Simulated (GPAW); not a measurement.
# Bands by layer and vacuum level of monolayer H-WTe2, part 2 of 5

Wanted: the bands by layer, the work function or ionisation potential, and valence spectra of monolayer H-WTe2. Spin–orbit coupling is left out of the bands unless a step names it.

GPAW 26.7.0; DFT, PBEsol, PAW datasets of GPAW, plane waves, scalar-relativistic.

So far, gap on the k-mesh (eV): step 2 (the crystal that the slab is cut from) 0.942.

**3. Relaxing the atoms**

System of this step: Te2W. The cell holds 3 atoms: 2 Te and 1 W. Cell: a = 3.562 Å, b = 3.562 Å, c = 18.588 Å, α = 90.0°, β = 90.0°, γ = 120.0°. It derives from Te2W. How the cell was made: sheets cut from a layered crystal; 1 sheet. Regions: L1, 1 atom (1 Te); L2, 1 atom (1 W); L3, 1 atom (1 Te). Vacuum lies along c.

The cut or typed positions aren't at rest, and spectra shift with geometry, so the relaxation comes first.

run.py reads:

```python
import json
import numpy as np
from ase import Atoms
from ase.parallel import paropen
from gpaw import GPAW, PW, FermiDirac, Mixer, MixerDif, setup_paths
from ase.constraints import FixAtoms
from ase.optimize import BFGS
from ase.filters import FrechetCellFilter

setup_paths.insert(0, '.')
atoms = Atoms(['Te', 'W', 'Te'],
              cell=[[3.561547, 0.0, 0.0], [-1.780773, 3.08439, 0.0], [0.0, 0.0, 18.587538]],
              scaled_positions=[[0.666667, 0.333333, 0.596504], [0.333333, 0.666667, 0.5], [0.666667, 0.333333, 0.403496]],
              pbc=(True, True, True))
params = dict(mode=PW(420),
              xc='PBEsol',
              kpts={'size': (6, 6, 1), 'gamma': True},
              occupations=FermiDirac(0.02),
              nbands=-8,
              maxiter=200,
              txt='gs.txt',
              mixer=Mixer(0.05, 8, 80))
atoms.calc = calc = GPAW(**params)
opt = BFGS(FrechetCellFilter(atoms, mask=[1, 1, 0, 0, 0, 1]), trajectory='relax.traj', logfile='relax.log')
done = opt.run(fmax=0.03, steps=45)
atoms.get_potential_energy()
ef = calc.get_fermi_level()
nk, ns = len(calc.get_ibz_k_points()), calc.get_number_of_spins()
out = dict(free=atoms.get_potential_energy(force_consistent=True), ef=ef, nel=calc.get_number_of_electrons(), cell=atoms.cell[:], frac=atoms.get_scaled_positions(wrap=False),
           eig=[[calc.get_eigenvalues(k, s) for k in range(nk)] for s in range(ns)], forces=atoms.get_forces(apply_constraint=False), done=bool(done))
out['v'] = calc.get_electrostatic_potential().mean(axis=(0, 1))
with paropen('out.json', 'w') as f:
    json.dump(out, f, default=lambda a: a.tolist())
```

Started as:

```bash
gpaw-setup -f PBEsol Te > setup.log
gpaw-setup -f PBEsol W > setup.log
OMP_NUM_THREADS=1 mpirun -n 4 gpaw python run.py > run.log
```

Numbers of over 12 decimals in the logs are rounded to 6 here.

Log:

```text
__  _  _
 | _ |_)|_||  |
 |__||  | ||/\| - 26.7.0

units:  Angstrom and eV
cores:  4
OpenMP: True

Versions:

Paths:

Git-hashes:

OMP_NUM_THREADS: 1

Environment variables:
  GPAW_CPUPY:          False
  GPAW_DEBUG:          False
  GPAW_MPI_BACKEND:    cgpaw
  GPAW_MPI_OPTIONS:    None
  GPAW_NO_C_EXTENSION: False
  GPAW_NO_GPU_MPI:     False
  GPAW_TRACE:          False
  GPAW_USE_GPUS:       False

Input parameters:
  mode=PW(ecut=420.0),
  kpts=MonkhorstPack(size=(6, 6, 1), gamma=True),
  maxiter=200,
  mixer=Pulay(name='pulay', nmaxold=8, beta=0.05, weight=80, sigma=0.015, g_ss=None),
  nbands=-8,
  occupations=Occupations(name='fermi-dirac', width=0.02, fixmagmom=False),
  xc=XC(name='PBEsol')

Diagonalizing LCAO Hamiltonian
Converting LCAO to pw mode

           Te

        W

           Te

Atoms  # Å, Bohr magnetons
|   | symbol |         x |        y |         z |    initial magnetic moments |
|---|--------|-----------|----------|-----------|-----------------------------|
| 0 |     Te |  1.780775 | 1.028129 | 11.087541 | ( 0.0000,  0.0000,  0.0000) |
| 1 |      W | -0.000001 | 2.056261 |  9.293769 | ( 0.0000,  0.0000,  0.0000) |
| 2 |     Te |  1.780775 | 1.028129 |  7.499997 | ( 0.0000,  0.0000,  0.0000) |

Unit cell  # Å
| periodic |         x |        y |         z |   lengths |     angles |
|----------|-----------|----------|-----------|-----------|------------|
|      yes |  3.561547 | 0.000000 |  0.000000 |  3.561547 |  90.000000 |
|      yes | -1.780773 | 3.084390 |  0.000000 |  3.561547 |  90.000000 |
|      yes |  0.000000 | 0.000000 | 18.587538 | 18.587538 | 119.999994 |

Number of symmetries: 2
Symmetry operations  # r_c * U_cc + t_c -> r_c
|   | kind |            matrix            |
|---|------|------------------------------|
| 0 |  E   |  1, 0, 0,  0, 1, 0,  0, 0, 1 |
| 1 |  σ   |  1, 0, 0,  0, 1, 0,  0, 0,-1 |

BZ-sampling:
  Number of BZ points: 36
  Number of IBZ points: 20

  Monkhorst-Pack size: [6, 6, 1]
  Monkhorst-Pack shift: [0.083333, 0.083333, 0.0]

K-points  # in reciprocal-cell coordinates
|     |                                coordinates |     weight |
|-----|--------------------------------------------|------------|
|   0 | (  0.00000000,   0.00000000,   0.00000000) | 0.02777778 |
|   1 | (  0.00000000,   0.16666667,   0.00000000) | 0.05555556 |
|   2 | (  0.00000000,   0.33333333,   0.00000000) | 0.05555556 |
|   3 | (  0.00000000,   0.50000000,   0.00000000) | 0.02777778 |
|   4 | (  0.16666667,  -0.33333333,   0.00000000) | 0.05555556 |
|   5 | (  0.16666667,  -0.16666667,   0.00000000) | 0.05555556 |
|   6 | (  0.16666667,   0.00000000,   0.00000000) | 0.05555556 |
|   7 | (  0.16666667,   0.16666667,   0.00000000) | 0.05555556 |
|   8 | (  0.16666667,   0.33333333,   0.00000000) | 0.05555556 |
|   9 | (  0.16666667,   0.50000000,   0.00000000) | 0.05555556 |
| ... |                                            |            |
|  19 | (  0.50000000,   0.50000000,   0.00000000) | 0.02777778 |

Plane wave coefficients: 4050
Cutoff: 420.0 eV

Spin-components: 1 (collinear spins)
Bands:           21
Projectors:      16
Spin-degeneracy: 2
Datatype:        complex128

  Storage: CPU
  Wave functions: 26_510_400 bytes (6_627_600 per core)
  Projectors: 29_035_200 bytes (7_258_800 per core)

Parallelization:
  kpt:    4
  domain: 1
  band:   1

Density:
  Valence electrons: 26.0
  Components: 1
  Grid points: [18 18 90]
  Charge: 0.0  # |e|

Potential:
  Grid points: [18 18 90]

species:
  Te:
    name:    Tellurium
    Z:       52.0
    valence: 6
    core:    46
    charge:  0.0  # [|e|]
    compensation charges:
      type: gauss
      rc: 0.36  # [Å]
      lmax: 2
    cutoffs:
      filter: 2.09  # [Å]
      core: 3.17  # [Å]
    projectors
    | kind |    occ | energy [eV] | rcut [Å] |
    |------|--------|-------------|----------|
    |   5s |  2.000 |     -15.132 |    1.180 |
    |   5p |  4.000 |      -5.970 |    1.196 |
    |    s |        |      12.080 |    1.180 |
    |    p |        |      21.241 |    1.196 |
    |    d |        |       0.000 |    1.238 |

    Using partial waves for Te as LCAO basis

  W:
    name:    Tungsten
    Z:       74.0
    valence: 14
    core:    60
    charge:  0.0  # [|e|]
    compensation charges:
      type: gauss
      rc: 0.40  # [Å]
      lmax: 2
    cutoffs:
      filter: 2.36  # [Å]
      core: 3.02  # [Å]
    projectors
    | kind |    occ | energy [eV] | rcut [Å] |
    |------|--------|-------------|----------|
    |   5s |  2.000 |     -78.864 |    1.344 |
    |   6s |  2.000 |      -5.730 |    1.344 |
    |   5p |  6.000 |     -43.252 |    1.355 |
    |   6p |  0.000 |      -1.338 |    1.355 |
    |   5d |  4.000 |      -4.526 |    1.228 |
    |    d |        |      22.686 |    1.228 |

    Using partial waves for W as LCAO basis

Reference energy: -808066.588330  # eV

eigensolver:
  PPCG
  Converge bands: occupied
  niter=2

density mixing:
  Pulay-Mixer
  Linear mixing parameters: 0.05
  Old densities: 8
  Fourier metric: weight=80, sigma=0.015

occupation numbers:
  Fermi-Dirac:
    width: 0.0200  # eV

poisson solver:
  ecut: 3360.0  # eV

xc functional:
  name: PBEsol with 2 nearest neighbor stencil

Initialization done in: 1.119 s

convergence criteria:
- Maximum [total energy] change in last 3 cyles: 0.0005 eV / valence electron
- Maximum integral of absolute [dens]ity change: 0.0001 electrons / valence electron
- Maximum integral of absolute [eigenst]ate change: 4e-08 eV^2 / valence electron
maximum number of iterations: 200

SCF iterations
|iter     |     time |      energy | eigst |  dens |
|---------|----------|-------------|-------|-------|
|iter:   1|       0s |  -20.060847 | -0.07 |       |
|iter:   2|       1s |  -19.988200 | -1.53 | -1.19 |
|iter:   3|       2s |  -19.864811 | -2.35 | -1.23 |
|iter:   4|       3s |  -19.795512 | -2.47 | -1.33 |
|iter:   5|       4s |  -19.791594 | -2.28 | -1.56 |
|iter:   6|       5s |  -19.778668 | -2.79 | -1.94 |
|iter:   7|       6s |  -19.780112c| -3.48 | -2.45 |
|iter:   8|       7s |  -19.778586c| -3.58 | -2.46 |
|iter:   9|       8s |  -19.778351c| -4.68 | -2.85 |
|iter:  10|       8s |  -19.778331c| -5.35 | -3.26 |
|iter:  11|       9s |  -19.778328c| -5.80 | -3.68 |
|iter:  12|      10s |  -19.778327c| -6.39 | -4.09c|
|iter:  13|      11s |  -19.778327c| -7.03 | -4.50c|
|iter:  14|      12s |  -19.778327c| -7.36 | -4.88c|
|iter:  15|      13s |  -19.778327c| -7.65c| -5.05c|

Converged in 15 steps
SCF loop duration: 12.807 s (0.854 s/step)
Energy contributions relative to reference atoms: (reference = -808066.588330)

[...]
Extrapolated:    -19.808356

dipole moment: (3.084316, -1.780842, -0.000510)  # |e|*Ang

Fermi level: 0.856
Eigenvalues  # (at kpt = [0.000, 0.000, 0.000])
| band index |      eig [eV] | occ [0-2] |
|------------|---------------|-----------|
[...]
|        ... |               |           |
[...]
Gap: 1.135 eV
Transition (v -> c):
  (s=0, k=14, n=12, [0.33, 0.33, 0.00]) -> (s=0, k=14, n=13, [0.33, 0.33, 0.00])
No difference between direct/indirect transitions

Stress tensor  # eV/Ang^3
|        x |        y |         z |
|----------|----------|-----------|
[...]
Stress computation time: 0.697  # s

Forces  # eV/Ang
|        x |        y |        z |
|----------|----------|----------|
|  0.00001 | -0.00001 |  0.24666 |  # Te   0
| -0.00002 |  0.00001 |  0.00000 |  # W    1
|  0.00001 | -0.00001 | -0.24666 |  # Te   2

Force computation time: 0.072  # s
Interpolating wave functions to new cell

           Te

        W

           Te

Atoms  # Å, Bohr magnetons
|   | symbol |        x |        y |         z |    initial magnetic moments |
|---|--------|----------|----------|-----------|-----------------------------|
| 0 |     Te | 1.739660 | 1.004392 | 11.106926 | ( 0.0000,  0.0000,  0.0000) |
| 1 |      W | 0.000000 | 2.008785 |  9.293769 | ( 0.0000,  0.0000,  0.0000) |
| 2 |     Te | 1.739660 | 1.004392 |  7.480612 | ( 0.0000,  0.0000,  0.0000) |

Unit cell  # Å
| periodic |         x |         y |         z |   lengths |     angles |
|----------|-----------|-----------|-----------|-----------|------------|
|      yes |  3.479318 | -0.000000 |  0.000000 |  3.479318 |  90.000000 |
|      yes | -1.739659 |  3.013178 |  0.000000 |  3.479318 |  90.000000 |
|      yes |  0.000000 |  0.000000 | 18.587538 | 18.587538 | 120.000004 |

Number of symmetries: 2
Symmetry operations  # r_c * U_cc + t_c -> r_c
|   | kind |            matrix            |
|---|------|------------------------------|
| 0 |  E   |  1, 0, 0,  0, 1, 0,  0, 0, 1 |
| 1 |  σ   |  1, 0, 0,  0, 1, 0,  0, 0,-1 |

BZ-sampling:
  Number of BZ points: 36
  Number of IBZ points: 20

  Monkhorst-Pack size: [6, 6, 1]
  Monkhorst-Pack shift: [0.083333, 0.083333, 0.0]

K-points  # in reciprocal-cell coordinates
|     |                                coordinates |     weight |
|-----|--------------------------------------------|------------|
[...]
|   3 | (  0.00000000,   0.50000000,   0.00000000) | 0.02777778 |
|   4 | (  0.16666667,  -0.33333333,   0.00000000) | 0.05555556 |
|   5 | (  0.16666667,  -0.16666667,   0.00000000) | 0.05555556 |
|   6 | (  0.16666667,   0.00000000,   0.00000000) | 0.05555556 |
|   7 | (  0.16666667,   0.16666667,   0.00000000) | 0.05555556 |
|   8 | (  0.16666667,   0.33333333,   0.00000000) | 0.05555556 |
|   9 | (  0.16666667,   0.50000000,   0.00000000) | 0.05555556 |
| ... |                                            |            |
|  19 | (  0.50000000,   0.50000000,   0.00000000) | 0.02777778 |

Plane wave coefficients: 3826
Cutoff: 420.0 eV

Spin-components: 1 (collinear spins)
Bands:           21
Projectors:      16
Spin-degeneracy: 2
Datatype:        complex128

  Storage: CPU
  Wave functions: 25_381_440 bytes (6_345_360 per core)
  Projectors: 27_798_720 bytes (6_949_680 per core)

Parallelization:
  kpt:    4
  domain: 1
  band:   1

Density:
  Valence electrons: 26.0
  Components: 1
  Grid points: [18 18 90]
  Charge: 0.0  # |e|

Potential:
  Grid points: [18 18 90]

species:
  Te:
    name:    Tellurium
    Z:       52.0
    valence: 6
    core:    46
    charge:  0.0  # [|e|]
    compensation charges:
      type: gauss
      rc: 0.36  # [Å]
      lmax: 2
    cutoffs:
      filter: 2.09  # [Å]
      core: 3.17  # [Å]
    projectors
    | kind |    occ | energy [eV] | rcut [Å] |
    |------|--------|-------------|----------|
    |   5s |  2.000 |     -15.132 |    1.180 |
    |   5p |  4.000 |      -5.970 |    1.196 |
    |    s |        |      12.080 |    1.180 |
    |    p |        |      21.241 |    1.196 |
    |    d |        |       0.000 |    1.238 |

    Using partial waves for Te as LCAO basis

  W:
    name:    Tungsten
    Z:       74.0
    valence: 14
    core:    60
    charge:  0.0  # [|e|]
    compensation charges:
      type: gauss
      rc: 0.40  # [Å]
      lmax: 2
    cutoffs:
      filter: 2.36  # [Å]
      core: 3.02  # [Å]
    projectors
    | kind |    occ | energy [eV] | rcut [Å] |
    |------|--------|-------------|----------|
    |   5s |  2.000 |     -78.864 |    1.344 |
    |   6s |  2.000 |      -5.730 |    1.344 |
    |   5p |  6.000 |     -43.252 |    1.355 |
    |   6p |  0.000 |      -1.338 |    1.355 |
    |   5d |  4.000 |      -4.526 |    1.228 |
    |    d |        |      22.686 |    1.228 |

    Using partial waves for W as LCAO basis

Reference energy: -808066.588330  # eV

eigensolver:
  PPCG
  Converge bands: occupied
  niter=2

density mixing:
  Pulay-Mixer
  Linear mixing parameters: 0.05
  Old densities: 8
  Fourier metric: weight=80, sigma=0.015

occupation numbers:
  Fermi-Dirac:
    width: 0.0200  # eV

poisson solver:
  ecut: 3360.0  # eV

xc functional:
  name: PBEsol with 2 nearest neighbor stencil

Initialization done in: 0.394 s

convergence criteria:
- Maximum [total energy] change in last 3 cyles: 0.0005 eV / valence electron
- Maximum integral of absolute [dens]ity change: 0.0001 electrons / valence electron
- Maximum integral of absolute [eigenst]ate change: 4e-08 eV^2 / valence electron
maximum number of iterations: 200

SCF iterations
|iter     |     time |      energy | eigst |  dens |
|---------|----------|-------------|-------|-------|
|iter:   1|      45s |  -20.928783 | -0.81 |       |
|iter:   2|      46s |  -20.294422 | -2.13 | -1.07 |
|iter:   3|      46s |  -19.861348 | -1.67 | -1.26 |
|iter:   4|      47s |  -19.902878 | -3.05 | -1.75 |
|iter:   5|      48s |  -19.816923 | -2.07 | -1.60 |
|iter:   6|      49s |  -19.816015 | -4.02 | -2.29 |
|iter:   7|      50s |  -19.813658c| -3.82 | -2.35 |
|iter:   8|      51s |  -19.813547c| -4.96 | -2.88 |
|iter:   9|      51s |  -19.813522c| -5.30 | -3.09 |
|iter:  10|      52s |  -19.813519c| -6.25 | -3.73 |
|iter:  11|      53s |  -19.813519c| -6.67 | -3.88 |
|iter:  12|      54s |  -19.813519c| -7.27 | -4.25c|
|iter:  13|      55s |  -19.813519c| -7.49c| -4.50c|

Converged in 13 steps
SCF loop duration: 10.523 s (0.809 s/step)
Energy contributions relative to reference atoms: (reference = -808066.588330)

Energy contributions:
  Kinetic:          24.153853
  Coulomb:         -23.382278
  Zero:              0.076414
  External:          0.000000
  Xc:              -20.661507
  Entropy:          -0.000000
  Spinorbit:         0.000000
  ----------------------------
  Free energy:     -19.813519
  Extrapolated:    -19.813519

dipole moment: (3.115092, -1.798610, -0.000512)  # |e|*Ang

Fermi level: 1.007
Eigenvalues  # (at kpt = [0.000, 0.000, 0.000])
| band index |      eig [eV] | occ [0-2] |
|------------|---------------|-----------|
[...]
|        ... |               |           |
[...]
|         16 |         3.863 |     0.000 |
|         17 |         4.269 |     0.000 |
|         18 |         4.741 |     0.000 |
|         19 |         5.341 |     0.000 |
|         20 |         6.329 |     0.000 |

Gap: 1.250 eV
Transition (v -> c):
  (s=0, k=14, n=12, [0.33, 0.33, 0.00]) -> (s=0, k=14, n=13, [0.33, 0.33, 0.00])
No difference between direct/indirect transitions

Stress tensor  # eV/Ang^3
|         x |         y |        z |
|-----------|-----------|----------|
| -0.000120 | -0.000000 | 0.000000 |
| -0.000000 | -0.000120 | 0.000000 |
|  0.000000 |  0.000000 | 0.000864 |

Stress computation time: 0.693  # s

Forces  # eV/Ang
|        x |        y |        z |
|----------|----------|----------|
| -0.00000 |  0.00000 | -0.00544 |  # Te   0
|  0.00001 | -0.00000 |  0.00000 |  # W    1
| -0.00000 |  0.00000 |  0.00544 |  # Te   2

Force computation time: 0.071  # s
```

Wall time 59 s (4 MPI ranks of Arm Neoverse V1, shared host).

Step by step:

```
step  energy less that of the first step (eV)  largest force (eV/Å)  volume (Å³)
   1                                   0.0000                0.2019       204.19
   2                                  -0.0109                0.0992       202.93
   3                                  -0.0282                0.2763       197.97
   4                                  -0.0300                0.2467       197.58
   5                                  -0.0352                0.0054       194.87
```

```
cell as run  before  after  change
      a (Å)   3.562  3.479  -2.3 %
      b (Å)   3.562  3.479  -2.3 %
```

The atoms that moved most (Å, along periodic axes as changes of fractional coordinates times the final cell, across vacuum about the mean position):

```
atom     dx     dy      dz  length
 Te1  0.000  0.000   0.019   0.019
 Te3  0.000  0.000  -0.019   0.019
```

The relaxed structure:

```cif
data_structure
_symmetry_space_group_name_H-M 'P 1'
_symmetry_Int_Tables_number 1
_cell_length_a 3.4793
_cell_length_b 3.4793
_cell_length_c 18.5875
_cell_angle_alpha 90.000
_cell_angle_beta 90.000
_cell_angle_gamma 120.000
_cell_volume 194.87
loop_
_atom_site_label
_atom_site_type_symbol
_atom_site_fract_x
_atom_site_fract_y
_atom_site_fract_z
_atom_site_occupancy
Te1 Te 0.66667 0.33333 0.59755 1
W2 W 0.33333 0.66667 0.50000 1
Te3 Te 0.66667 0.33333 0.40245 1
```

This step gave:

```
free energy                                                         : -19.81 eV
Fermi energy                                                        : 1.007 eV
gap on the k-mesh                                                   : 1.250 eV
ionisation potential, upper face                                    : 4.756 eV
upper vacuum level less the lowest empty level (Kohn–Sham affinity) : 3.506 eV
ionisation potential, lower face                                    : 4.756 eV
```

The relaxation ends with a reported largest force of 0.0054 eV/Å.

[end of part 2 of 5]

[Logs are printed without paths, hosts, clocks, repeated set-up lines and the standing remarks that a program may print on its own settings, such as how far it seeks lower states.]

[Hosts, paths, dates, database ids (printed as entryN), source tags and the programs' standing remarks are cut or masked in the printed files.]

[Maps of the electrostatic potential energy from the unnamed code leave out the sawtooth potential of an applied field or a dipole correction, so their vacuum need not be flat; work functions include it.]
